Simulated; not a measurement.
# Collinear magnetic orders of BaMn2As2, part 2 of 2

Does BaMn2As2 prefer parallel or opposed moments?

Plane-wave spin-polarised DFT; first run at PBE; each input names its own settings.

So far, largest site moment (μB): step 2 (order 1, typed as ferro ++) 3.62; step 3 (antiferromagnetic, start moments [0.0, 3.5, -3.5, 0.0, 0.0] μB …) 3.70.

In doubt: couplings from runs with rigid moments are approximate, which bears on exchange couplings and what follows from them.

## Step 4: Run 3 (antiferro q=(0,1/2,0) +−+−)

Level of this step: PBE; plane-wave spin-polarised DFT, collinear, PAW, self-consistent single point; PAW set soft_1.

Wavevectors q are in fractions of the reciprocal vectors of the first cell as typed.

This order needs a doubled cell of 10 atoms.

The input, input.yaml:

```yaml
crystal:
  lattice:
    - [-2.1318397545, 2.1318397545, 6.6904855244]
    - [4.263679509, -4.263679509, 13.3809710488]
    - [2.1318397545, 2.1318397545, -6.6904855244]
  atoms:
    - { symbol: Ba, position: [0.0, 0.0, 0.0] }
    - { symbol: Ba, position: [0.0, 0.5, 0.0] }
    - { symbol: Mn, position: [0.75, 0.125, 0.5], spin: 3.5 }
    - { symbol: Mn, position: [0.75, 0.625, 0.5], spin: -3.5 }
    - { symbol: Mn, position: [0.25, 0.375, 0.5], spin: 3.5 }
    - { symbol: Mn, position: [0.25, 0.875, 0.5], spin: -3.5 }
    - { symbol: As, position: [0.63807672, 0.31903836, 0.0] }
    - { symbol: As, position: [0.63807672, 0.81903836, 0.0] }
    - { symbol: As, position: [0.36192328, 0.18096164, 0.0] }
    - { symbol: As, position: [0.36192328, 0.68096164, 0.0] }
magnetization:
  spin_polarized: true
kpoints:
  mp_grid: { grid: [10, 5, 10] }
hamiltonian:
  xc: pbe
  pseudopotentials: { kind: paw, paw: { folder: soft_1 } }
scf:
  occupations: { method: fermi_dirac, width: 0.05 }
  lower_state_search: "off"
checkpoint:
  write: ground.run
  compress: false
  write_wavefunctions: false
  write_every: 100000
```

The run is started by

```bash
> dft run input.yaml --threads 4 --pin off --max-ram 8192MiB --backend cpu --events-out ev --progress --plain --runs-dir out
```

Numbers of over 12 decimals in the logs are rounded to 6 here.

The log of the run:

```text
[...]
Crystal: 10 atoms, lattice volume = 243.252 Å³
Basis set: ecut = 420 eV, 4767 PW (Γ), FFT grids on a1+a3, a2+2a3, a3
Bands: 93, of which v1, the nominal top of the filled ones, is band 70 counted from 1 (69 counted from 0)
Symmetry: 4 space group operations
[...]
k-points: 141 of 500
[...]
Starting moments: Σ|m| = 14 μB on 4 of 10 sites
[...]
Free energy (F): -46924.940867 eV
[...]
Internal energy: -46924.896202 eV  (E = F + TS)
E sigma→0 (E₀):  -46924.918535 eV
Entropy (-TS):   -0.044665 eV (-4.467 meV/atom)
Fermi energy:    10.161549 eV
[...]
[key lines of the parts left out:]
SCF converged after 14 iterations
Magnetization: 0.0000 μB (70.0000 up, 70.0000 down)
```

The job ended after 35 s (4 threads of Intel Xeon 6975P-C (Granite Rapids), shared host; peak memory 3.3 GiB; 2.3 min of CPU time).

Site moment by atom:

| atom | site moment (μB) |
| --- | --- |
| Ba1 | 0.00 |
| Ba2 | 0.00 |
| Mn3 | 3.71 |
| Mn4 | -3.71 |
| Mn5 | 3.71 |
| Mn6 | -3.71 |
| As7 | 0.00 |
| As8 | 0.00 |
| As9 | 0.00 |
| As10 | 0.00 |

The run ends antiferromagnetic, with moments up to 3.71 μB, 81.8 meV an atom below the first run in free energy.

## Step 5: Start 4: antiferro q=(0,0,1/2) +−+−

A self-consistent run from these starting moments shows which magnetic state they lead to.

The cell is doubled to 10 atoms to hold this order.

This run holds the same structure in another cell (b 14.677 → 7.338 Å, c 7.338 → 14.677 Å).

input.yaml, the sections that differ from step 4:

```yaml
crystal:
  lattice:
    - [-2.1318397545, 2.1318397545, 6.6904855244]
    - [2.1318397545, -2.1318397545, 6.6904855244]
    - [4.263679509, 4.263679509, -13.3809710488]
  atoms:
    - { symbol: Ba, position: [0.0, 0.0, 0.0] }
    - { symbol: Ba, position: [0.0, 0.0, 0.5] }
    - { symbol: Mn, position: [0.75, 0.25, 0.25], spin: 3.5 }
    - { symbol: Mn, position: [0.75, 0.25, 0.75], spin: -3.5 }
    - { symbol: Mn, position: [0.25, 0.75, 0.25], spin: 3.5 }
    - { symbol: Mn, position: [0.25, 0.75, 0.75], spin: -3.5 }
    - { symbol: As, position: [0.63807672, 0.63807672, 0.0] }
    - { symbol: As, position: [0.63807672, 0.63807672, 0.5] }
    - { symbol: As, position: [0.36192328, 0.36192328, 0.0] }
    - { symbol: As, position: [0.36192328, 0.36192328, 0.5] }
kpoints:
  mp_grid: { grid: [10, 10, 5] }
# magnetization, hamiltonian, scf, checkpoint: as in step 4
```

The log of the run:

```text
[...]
Crystal: 10 atoms, lattice volume = 243.252 Å³
Basis set: ecut = 420 eV, 4769 PW (Γ)
Bands: 93, of which v1, the nominal top of the filled ones, is band 70 counted from 1 (69 counted from 0)
Symmetry: 8 space group operations
[...]
k-points: 93 of 500
[...]
Starting moments: Σ|m| = 14 μB on 4 of 10 sites
[...]
Free energy (F): -46925.149015 eV
[...]
Internal energy: -46925.135388 eV  (E = F + TS)
E sigma→0 (E₀):  -46925.142201 eV
Entropy (-TS):   -0.013628 eV (-1.363 meV/atom)
Fermi energy:    10.159610 eV
[...]
[key lines of the parts left out:]
SCF converged after 13 iterations
Magnetization: 0.0000 μB (70.0000 up, 70.0000 down)
```

Run time: 23 s. Hardware: 4 threads; peak memory 2.6 GiB; 89 s of CPU time.

The run ends antiferromagnetic, with moments up to 3.71 μB, 103 meV an atom below the first run in free energy.

## Step 6: Ranking

Lowest of the starts tried; no proof of the ground state. Ranking, by row:

| typed order | final state | order kept | energy over the lowest (meV an atom) | energy (meV a magnetic atom) | largest moment (μB) | net moment (μB a cell) | atoms |
| --- | --- | --- | --- | --- | --- | --- | --- |
| antiferro +- | antiferromagnetic | yes | 0 | 0 | 3.701 | 0 | 5 |
| antiferro q=(0,0,1/2) +-+- | antiferromagnetic | yes | 51.67 | 129.2 | 3.706 | 0 | 10 |
| antiferro q=(0,1/2,0) +-+- | antiferromagnetic | yes | 72.49 | 181.2 | 3.71 | 0 | 10 |
| ferro ++ | ferromagnetic | yes | 154.2 | 385.6 | 3.616 | 7.794 | 5 |

## Step 7: Do the couplings give these energies?

Couplings from a run on the lowest state (rigid moments), the nearest shells, then any above a tenth of the largest J:

| pair | distance (Å) | mean J (meV) | range within the shell (meV) |
| --- | --- | --- | --- |
| Mn–Mn | 3.01 | -51.6 | 0 |
| Mn–Mn | 4.26 | -17.1 | 0 |
| Mn–Mn | 6.03 | 0.774 | 0 |
| Mn–Mn | 6.69 | -5.53 | 0 |
| Mn–Mn | 6.74 | 0.504 | 0 |
| Mn–Mn | 7.34 | -0.802 | 0 |
| Mn–Mn | 7.93 | -0.635 | 1.3 |
| Mn–Mn | 8.53 | 0.268 | 0 |

With E = −Σ J e·e over ordered pairs, summed pair by pair out to 11.25 Å, the orders cost (meV a magnetic atom):

| typed order | self-consistent | from the couplings |
| --- | --- | --- |
| antiferro +- | 0.0 | 0.0 |
| antiferro q=(0,0,1/2) +-+- | 129.2 | 77.9 |
| antiferro q=(0,1/2,0) +-+- | 181.2 | 153.0 |
| ferro ++ | 385.6 | 435.2 |

## Step 8: Summary of results

| Property | Result |
| --- | --- |
| lowest state found | antiferromagnetic (typed antiferro +−) |
| largest site moment in that state | 3.70 μB |
| net moment a cell in that state | 0 μB |
| next state | antiferromagnetic, 129 meV a magnetic atom higher |

**Reading.** Of the runs that finished, the antiferromagnetic state from the start «antiferro +−» lies lowest, with moments up to 3.70 μB, 129 meV a magnetic atom below the next, another antiferromagnetic state. The moments on Mn change by no more than 3 % between the orders, so they keep their size. The couplings rank the orders as the self-consistent runs do; the largest miss is 51.2 meV, on an order at 129 meV.

**Limits.** Only free energies at a smearing of 0.05 eV are compared; with states at the Fermi level the differences shift at zero width. Only 4 distinct end states were reached, which is no proof of the ground state: further patterns and wavevectors are not in the ranking. Computed site moments are spin alone, inside a sphere; measured ones hold the orbital part as well. The cell is a computed entry of a database, at its computed volume; whether it is the phase that this substance takes at low temperature was not checked, so the results belong to this structure alone. The program's own search for lower states was off in the run that this rests on.

Comparison with the measured values:

```
        quantity  measured            PBE
moment (Mn) (μB)      3.88  3.70 (-4.6 %)
```

Measured values from arxiv:1307.6404 (2013).

**Verdict.** The moment is off by -4.6 %. No cell relaxation is part of this session.

[Logs and program files are shortened in this print: banners, set-up blocks, solver, clock and traceback lines can be left out without a mark of their own.]

[Logs are printed without paths, hosts, clocks, repeated set-up lines and the standing remarks that a program may print on its own settings, such as how far it seeks lower states.]

[Hosts, paths, dates, database ids (printed as entryN), source tags and the programs' standing remarks are cut or masked in the printed files.]

[Where a cell is said to come from a database of computed structures, the database is the Materials Project.]
